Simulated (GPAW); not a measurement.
Entries from a set of simulations; values are calculated unless marked as measured. Some values are withheld and marked by numbers in brackets.

### Bands by layer and vacuum level of monolayer T-PbI2

The cell holds 3 atoms: 2 I and 1 Pb. Its edges and angles: a = 4.555 Å, b = 4.555 Å, c = 18.698 Å, α = 90.0°, β = 90.0°, γ = 120.0°. It derives from PbI2. How the cell was made: sheets cut from a layered crystal; 1 sheet.; then relaxed. Regions: L1, 1 atom (1 I); L2, 1 atom (1 Pb); L3, 1 atom (1 I). Vacuum lies along c.

| Item | Value |
| --- | --- |
| method | DFT, PBEsol, PAW datasets of GPAW, plane waves, scalar-relativistic |
| program | GPAW 26.7.0 |
| settings of one run | cutoff 420 eV, 6×6×1 k-mesh, Fermi-Dirac occupations, smearing width 0.02 eV, gpaw pw, DOS method Gaussian, spectral half width 0.05 eV, supercell matrix ([1, 0, 0], [0, 1, 0], [0, 0, 1]), primitive lattice ([4.555, 0.0, 0.0], [-2.2775, 3.944746, 0.0], [0.0, 0.0, 18.69781]) Å, weights of the smooth orbitals' Fourier coefficients, renormalised |
| cost | 3 runs, 1.7 min in all on 4 MPI ranks of Intel Xeon Platinum 8259CL at 2.50GHz (Skylake/Cascade Lake), shared host (the runs of this entry) |
| notes | Spin–orbit coupling is left out, which matters for the heavy atoms here. The affinity uses the Kohn–Sham gap, which is too small, so the true affinity is lower and the true ionisation potential usually higher. |
| ionisation potential | [1] |
| electron affinity (Kohn–Sham) | [2] |

**Question.** What are the withheld values?

[1] ionisation potential (PbI2): 6.33 eV. The valence top of monolayer T-PbI2 lies 6.33 eV below the vacuum and the lowest empty level 3.92 eV.
[2] electron affinity (Kohn–Sham) (PbI2): 3.92 eV. The valence top of monolayer T-PbI2 lies 6.33 eV below the vacuum and the lowest empty level 3.92 eV.

[Hosts, paths, dates, database ids (printed as entryN), source tags and the programs' standing remarks are cut or masked in the printed files.]

[Maps of the electrostatic potential energy from the unnamed code leave out the sawtooth potential of an applied field or a dipole correction, so their vacuum need not be flat; work functions include it.]
